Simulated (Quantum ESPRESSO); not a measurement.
# Collinear magnetic orders of CoTe2 (Mattagamite) with Quantum ESPRESSO, part 2 of 2

A self-consistent run ends on one state, which hangs on the start. Several orders of CoTe2 (Mattagamite) are started in Quantum ESPRESSO and their energies compared.

Quantum ESPRESSO 7.5; PBE with U = 2.1 eV on Co d (ortho-atomic projectors); plane waves with GBRV 1.5 PBE potentials, no spin-orbit coupling.

So far, absolute magnetization (μB): step 2 (run 1, typed as ferro ++) 2.69.

The database entry behind the starting cell is an old determination (1938), so it need not match the best structure at ambient conditions.

### 3. Start 2: antiferro +−

Contents of pw.in:

```
&CONTROL
  calculation = 'scf'
  prefix = 'pwscf'
  outdir = './tmp'
  pseudo_dir = './pseudo'
  disk_io = 'nowf'
  tprnfor = .true.
  tstress = .true.
/
&SYSTEM
  ibrav = 0
  nat = 6
  ntyp = 3
  ecutwfc = 40
  ecutrho = 280
  nbnd = 39
  occupations = 'smearing'
  smearing = 'fd'
  degauss = 0.00734986
  nspin = 2
  starting_magnetization(1) = 0.1765
  starting_magnetization(2) = -0.1765
  starting_magnetization(3) = 0
/
&ELECTRONS
  conv_thr = 1.2d-08
  electron_maxstep = 150
  mixing_beta = 0.3
/
ATOMIC_SPECIES
Co1    58.9332 co_pbe_v1.2.uspp.F.UPF
Co2    58.9332 co_pbe_v1.2.uspp.F.UPF
Te    127.6000 te_pbe_v1.uspp.F.UPF
CELL_PARAMETERS angstrom
   5.3010000000    0.0000000000    0.0000000000
   0.0000000000    6.2980000000    0.0000000000
   0.0000000000    0.0000000000    3.8820000000
ATOMIC_POSITIONS crystal
Co1     0.0000000000    0.0000000000    0.0000000000
Co2     0.5000000000    0.5000000000    0.5000000000
Te      0.2200000000    0.3600000000    0.0000000000
Te      0.2800000000    0.8600000000    0.5000000000
Te      0.7800000000    0.6400000000    0.0000000000
Te      0.7200000000    0.1400000000    0.5000000000
K_POINTS automatic
6 6 6 0 0 0
HUBBARD {ortho-atomic}
U Co1-3d 2.1000
U Co2-3d 2.1000
```

Started as:

```sh
> OMP_NUM_THREADS=1 mpirun -n 4 pw.x -nk 4 -in pw.in > pw.out
```

The log of the run:

```text
[banner, memory and clock lines left out]
Program PWSCF v.7.5 starts

     Message from routine setup:
     using ibrav=0 with symmetry is DISCOURAGED, use correct ibrav instead

     bravais-lattice index     =            0
     lattice parameter (alat)  =      10.0174  a.u.
     unit-cell volume          =     874.6063 (a.u.)^3
     number of atoms/cell      =            6
     number of atomic types    =            3
     number of electrons       =        58.00
     number of Kohn-Sham states=           39
     kinetic-energy cutoff     =      40.0000  Ry
     charge density cutoff     =     280.0000  Ry
     scf convergence threshold =      1.2E-08
     mixing beta               =       0.3000
     number of iterations used =            8  plain     mixing
     Exchange-correlation= SLA  PW   PBE  PBE
                           (   1   4   3   4   0   0   0)
     Hubbard projectors: ortho-atomic
     Hubbard parameters of DFT+U (Dudarev formulation) in eV:
     U(Co1-3d) =  2.1000
     U(Co2-3d) =  2.1000

     Internal variables: lda_plus_u =T, lda_plus_u_kind = 0

     Internal variables: orbital_resolved =F, hub_pot_fix =F, apply_U = F

     celldm(1)=  10.017438  celldm(2)=   0.000000  celldm(3)=   0.000000
     celldm(4)=   0.000000  celldm(5)=   0.000000  celldm(6)=   0.000000

     crystal axes: (cart. coord. in units of alat)
               a(1) = (   1.000000   0.000000   0.000000 )
               a(2) = (   0.000000   1.188078   0.000000 )
               a(3) = (   0.000000   0.000000   0.732315 )

     reciprocal axes: (cart. coord. in units 2 pi/alat)
               b(1) = (  1.000000  0.000000  0.000000 )
               b(2) = (  0.000000  0.841696  0.000000 )
               b(3) = (  0.000000  0.000000  1.365533 )

     PseudoPot. # 1 for Co read from file:
     co_pbe_v1.2.uspp.F.UPF
     Pseudo is Ultrasoft + core correction, Zval = 17.0

     PseudoPot. # 2 for Co read from file:
     co_pbe_v1.2.uspp.F.UPF
     Pseudo is Ultrasoft + core correction, Zval = 17.0

     PseudoPot. # 3 for Te read from file:
     te_pbe_v1.uspp.F.UPF
     Pseudo is Ultrasoft + core correction, Zval =  6.0

     atomic species   valence    mass     pseudopotential
     Co1              17.00    58.93320     Co( 1.00)
     Co2              17.00    58.93320     Co( 1.00)
     Te                6.00   127.60000     Te( 1.00)

     Starting magnetic structure
     atomic species   magnetization
     Co1             0.176
     Co2            -0.176
     Te              0.000

      4 Sym. Ops., with inversion, found

   Cartesian axes

     site n.     atom                  positions (alat units)
         1        Co1    tau(   1) = (   0.0000000   0.0000000   0.0000000  )
         2        Co2    tau(   2) = (   0.5000000   0.5940389   0.3661573  )
         3        Te     tau(   3) = (   0.2200000   0.4277080   0.0000000  )
         4        Te     tau(   4) = (   0.2800000   1.0217468   0.3661573  )
         5        Te     tau(   5) = (   0.7800000   0.7603697   0.0000000  )
         6        Te     tau(   6) = (   0.7200000   0.1663309   0.3661573  )

     number of k points=    80  Fermi-Dirac smearing, width (Ry)=  0.0073
                       cart. coord. in units 2pi/alat
        k(    1) = (   0.0000000   0.0000000   0.0000000), wk =   0.0046296
        k(    2) = (   0.0000000   0.0000000   0.2275889), wk =   0.0092593
        k(    3) = (   0.0000000   0.0000000   0.4551777), wk =   0.0092593
        k(    4) = (   0.0000000   0.0000000  -0.6827666), wk =   0.0046296
        k(    5) = (   0.0000000   0.1402826   0.0000000), wk =   0.0092593
        [... 75 further k-points ...]

     Dense  grid:    69181 G-vectors     FFT dimensions: (  54,  64,  40)

     Smooth grid:    29823 G-vectors     FFT dimensions: (  45,  48,  30)

     Check: negative core charge=   -0.000006
     Generating pointlists ...
     new r_m :   0.1984 (alat units)  1.9875 (a.u.) for type    1
     new r_m :   0.1984 (alat units)  1.9875 (a.u.) for type    2
     new r_m :   0.1984 (alat units)  1.9875 (a.u.) for type    3

     Initial potential from superposition of free atoms

     starting charge      55.9991, renormalised to      58.0000

     STARTING HUBBARD OCCUPATIONS:

     =================== HUBBARD OCCUPATIONS ===================
     ------------------------ ATOM    1 ------------------------
     Tr[ns(  1)] (up, down, total) =   5.00000  2.00000  7.00000
     Atomic magnetic moment for atom   1 =   3.00000
     [... lines left out ...]
     ------------------------ ATOM    2 ------------------------
     Tr[ns(  2)] (up, down, total) =   2.00000  5.00000  7.00000
     Atomic magnetic moment for atom   2 =  -3.00000
     [... lines left out ...]
     Number of occupied Hubbard levels =   14.0000

     Atomic wfc used for Hubbard projectors are orthogonalized

     Starting wfcs are   42 randomized atomic wfcs

     Self-consistent Calculation

     iteration #  1     ecut=    40.00 Ry     beta= 0.30
     Davidson diagonalization with overlap
     ethr =  1.00E-02,  avg # of iterations =  4.7

     =================== HUBBARD OCCUPATIONS ===================
     ------------------------ ATOM    1 ------------------------
     Tr[ns(  1)] (up, down, total) =   4.23237  0.73694  4.96931
     Atomic magnetic moment for atom   1 =   3.49544
     [... lines left out ...]
     ------------------------ ATOM    2 ------------------------
     Tr[ns(  2)] (up, down, total) =   0.73639  4.23277  4.96916
     Atomic magnetic moment for atom   2 =  -3.49638
     [... lines left out ...]
     Number of occupied Hubbard levels =    9.9385

     total energy              =    -696.97090737 Ry
     estimated scf accuracy    <      15.89205741 Ry

     total magnetization       =    -0.00 Bohr mag/cell
     absolute magnetization    =     7.27 Bohr mag/cell

     iteration #  2     ecut=    40.00 Ry     beta= 0.30
     Davidson diagonalization with overlap
     ethr =  1.00E-02,  avg # of iterations =  3.0

     total energy              =    -701.59230587 Ry
     estimated scf accuracy    <      24.57064692 Ry

     total magnetization       =     0.00 Bohr mag/cell
     absolute magnetization    =     0.39 Bohr mag/cell

     [... further iterations left out ...]

     iteration # 24     ecut=    40.00 Ry     beta= 0.30
     Davidson diagonalization with overlap
     ethr =  2.02E-10,  avg # of iterations =  1.7

     total energy              =    -702.81866541 Ry
     estimated scf accuracy    <       0.00000002 Ry

     total magnetization       =     0.00 Bohr mag/cell
     absolute magnetization    =     2.20 Bohr mag/cell

     iteration # 25     ecut=    40.00 Ry     beta= 0.30
     Davidson diagonalization with overlap
     ethr =  3.93E-11,  avg # of iterations =  2.0

     Magnetic moment per site  (integrated on atomic sphere of radius R)
     atom   1 (R=0.198)  charge= 15.7908  magn=  0.9167
     atom   2 (R=0.198)  charge= 15.7908  magn= -0.9146
     atom   3 (R=0.198)  charge=  2.7155  magn=  0.0068
     atom   4 (R=0.198)  charge=  2.7155  magn= -0.0068
     atom   5 (R=0.198)  charge=  2.7155  magn=  0.0068
     atom   6 (R=0.198)  charge=  2.7155  magn= -0.0068

     End of self-consistent calculation

     =================== HUBBARD OCCUPATIONS ===================
     ------------------------ ATOM    1 ------------------------
     Tr[ns(  1)] (up, down, total) =   4.44224  3.52862  7.97086
     Atomic magnetic moment for atom   1 =   0.91362
     [... lines left out ...]
     ------------------------ ATOM    2 ------------------------
     Tr[ns(  2)] (up, down, total) =   3.52972  4.44127  7.97099
     Atomic magnetic moment for atom   2 =  -0.91154
     [... lines left out ...]
     Number of occupied Hubbard levels =   15.9419

     Number of k-points >= 100: set verbosity='high' to print the bands.

     the Fermi energy is    10.6520 ev

!    total energy              =    -702.81866544 Ry
     estimated scf accuracy    <          6.3E-09 Ry
     smearing contrib. (-TS)   =      -0.00860299 Ry
     internal energy E=F+TS    =    -702.81006245 Ry

     The total energy is F=E-TS. E is the sum of the following terms:
     one-electron contribution =    -538.11802299 Ry
     hartree contribution      =     296.57376577 Ry
     xc contribution           =    -123.52673829 Ry
     ewald contribution        =    -337.92943714 Ry
     Hubbard energy            =       0.19037020 Ry

     total magnetization       =     0.00 Bohr mag/cell
     absolute magnetization    =     2.20 Bohr mag/cell

     convergence has been achieved in  25 iterations

     Forces acting on atoms (cartesian axes, Ry/au):

     atom    1 type  1   force =     0.00000000    0.00000000    0.00000000
     atom    2 type  2   force =     0.00000000    0.00000000    0.00000000
     atom    3 type  3   force =    -0.00076029    0.00616475    0.00000000
     atom    4 type  3   force =     0.00080428    0.00611328   -0.00000000
     atom    5 type  3   force =     0.00076029   -0.00616475    0.00000000
     atom    6 type  3   force =    -0.00080428   -0.00611328   -0.00000000

     Total force =     0.012377     Total SCF correction =     0.000027

     Computing stress (Cartesian axis) and pressure

          total   stress  (Ry/bohr**3)                   (kbar)     P=       42.03
   0.00028196   0.00000012   0.00000000           41.48        0.02        0.00
   0.00000012   0.00023587   0.00000000            0.02       34.70        0.00
   0.00000000   0.00000000   0.00033929            0.00        0.00       49.91
```

Run time: 4.1 min. Hardware: 4 MPI ranks of Arm Neoverse V2, shared host; peak memory 1.1 GiB; 17 min of CPU time.

Spin moment in the atom's sphere by atom:

| atom | spin moment in the atom's sphere (μB) |
| --- | --- |
| Co1 | 0.917 |
| Co2 | -0.915 |
| Te3 | 0.007 |
| Te4 | -0.007 |
| Te5 | 0.007 |
| Te6 | -0.007 |

Read from the output:

| Item | Value |
| --- | --- |
| smearing term TS | 0.1170 eV |
| pressure | 4.203 GPa |
| magnetization | 0 μB |
| absolute magnetization | 2.204 μB |
| final state | antiferromagnetic |

### 4. Start 3: no spin polarisation

Edit pw.in of step 3 so:

```diff
@@ -12,3 +12,3 @@
   nat = 6
-  ntyp = 3
+  ntyp = 2
   ecutwfc = 40
@@ -19,6 +19,2 @@
   degauss = 0.00734986
-  nspin = 2
-  starting_magnetization(1) = 0.1765
-  starting_magnetization(2) = -0.1765
-  starting_magnetization(3) = 0
 /
@@ -30,4 +26,3 @@
 ATOMIC_SPECIES
-Co1    58.9332 co_pbe_v1.2.uspp.F.UPF
-Co2    58.9332 co_pbe_v1.2.uspp.F.UPF
+Co     58.9332 co_pbe_v1.2.uspp.F.UPF
 Te    127.6000 te_pbe_v1.uspp.F.UPF
@@ -38,4 +33,4 @@
 ATOMIC_POSITIONS crystal
-Co1     0.0000000000    0.0000000000    0.0000000000
-Co2     0.5000000000    0.5000000000    0.5000000000
+Co      0.0000000000    0.0000000000    0.0000000000
+Co      0.5000000000    0.5000000000    0.5000000000
 Te      0.2200000000    0.3600000000    0.0000000000
@@ -47,3 +42,2 @@
 HUBBARD {ortho-atomic}
-U Co1-3d 2.1000
-U Co2-3d 2.1000
+U Co-3d 2.1000
```

The log of the run:

```text
     [... lines left out ...]
Program PWSCF v.7.5 starts
     [... lines left out ...]
     number of atoms/cell      =            6
     [... lines left out ...]
     number of electrons       =        58.00
     number of Kohn-Sham states=           39
     kinetic-energy cutoff     =      40.0000  Ry
     charge density cutoff     =     280.0000  Ry
     scf convergence threshold =      1.2E-08
     [... lines left out ...]
      8 Sym. Ops., with inversion, found ( 4 have fractional translation)
     [... lines left out ...]
     number of k points=    64  Fermi-Dirac smearing, width (Ry)=  0.0073
     [... lines left out ...]
     iteration # 23     ecut=    40.00 Ry     beta= 0.30
     [... lines left out ...]
     Tr[ns(  1)] =   8.02319
     [... lines left out ...]
     Tr[ns(  2)] =   8.02319
     [... lines left out ...]
     the Fermi energy is    10.6884 ev
!    total energy              =    -702.81150293 Ry
     estimated scf accuracy    <          4.2E-10 Ry
     smearing contrib. (-TS)   =      -0.01187817 Ry
     [... lines left out ...]
     convergence has been achieved in  23 iterations
     [... lines left out ...]
     Total force =     0.025579     Total SCF correction =     0.000003
     [... lines left out ...]
          total   stress  (Ry/bohr**3)                   (kbar)     P=       26.17
     [... lines left out ...]
```

The job ended after 95 s (4 MPI ranks; peak memory 0.72 GiB; 6.3 min of CPU time).

Read from the output:

```yaml
smearing_term_ts: 0.1616 eV
pressure: 2.617 GPa
final_state: non-magnetic (no spin polarisation)
```

### 5. Ranking

An order is kept where moments of 0.15 μB or more survive with the typed signs; meshes match where a doubled cell samples the same k points as the first cell.

Orders:

| start | final state | typed order kept | energy over the lowest (meV a seeded atom) | largest site moment (μB) | net moment (μB a cell of the first run) | mesh matched | CPU time (s) |
| --- | --- | --- | --- | --- | --- | --- | --- |
| ferro ++ | ferromagnetic | yes | 0 | 1.113 | 1.989 | yes | 861.9 |
| antiferro +- | antiferromagnetic | yes | 91.8 | 0.9167 | 0.002117 | yes | 990.5 |
| no spin polarisation | non-magnetic | - | 140.5 | 0 | 0 | yes | 380.3 |

### 6. Occupations of the corrected shells in the lowest state

Occupations of the Hubbard shells:

| block | type | shell | spin | electrons | occupation numbers |
| --- | --- | --- | --- | --- | --- |
| 1 | Co | 3d | up | 4.526 | 0.828 0.851 0.943 0.945 0.959 |
| 1 | Co | 3d | down | 3.425 | 0.336 0.401 0.874 0.875 0.939 |
| 2 | Co | 3d | up | 4.526 | 0.828 0.851 0.943 0.945 0.959 |
| 2 | Co | 3d | down | 3.425 | 0.336 0.401 0.874 0.875 0.939 |

### 7. What came out

| Property | Result |
| --- | --- |
| lowest state found | ferromagnetic (from ferro ++) |
| largest site moment | 1.11 μB |
| next state with moments | antiferromagnetic, 91.8 meV a seeded atom higher |
| state without moments (under the same U) | 141 meV a seeded atom higher |

What this shows: Under a U the spinless run pays the Hubbard penalty of a partly filled shell, so its energy overstates what forming the moments gains. The smearing terms TS of the orders run from 35 to 59 meV a seeded atom, so the differences would change at a smaller width: an order with a larger TS is lowered more by the smearing. This is the lowest of 3 collinear or spinless starts, no proof of the ground state. Energies are free energies at an electronic temperature of 1160 K, which lowers moments and differences where the moments are itinerant. In another run degenerate orbitals of a corrected shell are partly filled, so under the U its energy may be too high.

[Logs and program files are shortened in this print: banners, set-up blocks, solver, clock and traceback lines can be left out without a mark of their own.]

[Logs are printed without paths, hosts, clocks, repeated set-up lines and the standing remarks that a program may print on its own settings, such as how far it seeks lower states.]

[Hosts, paths, dates, database ids (printed as entryN), source tags and the programs' standing remarks are cut or masked in the printed files.]

[Where a cell is said to come from a database of computed structures, the database is the Materials Project.]
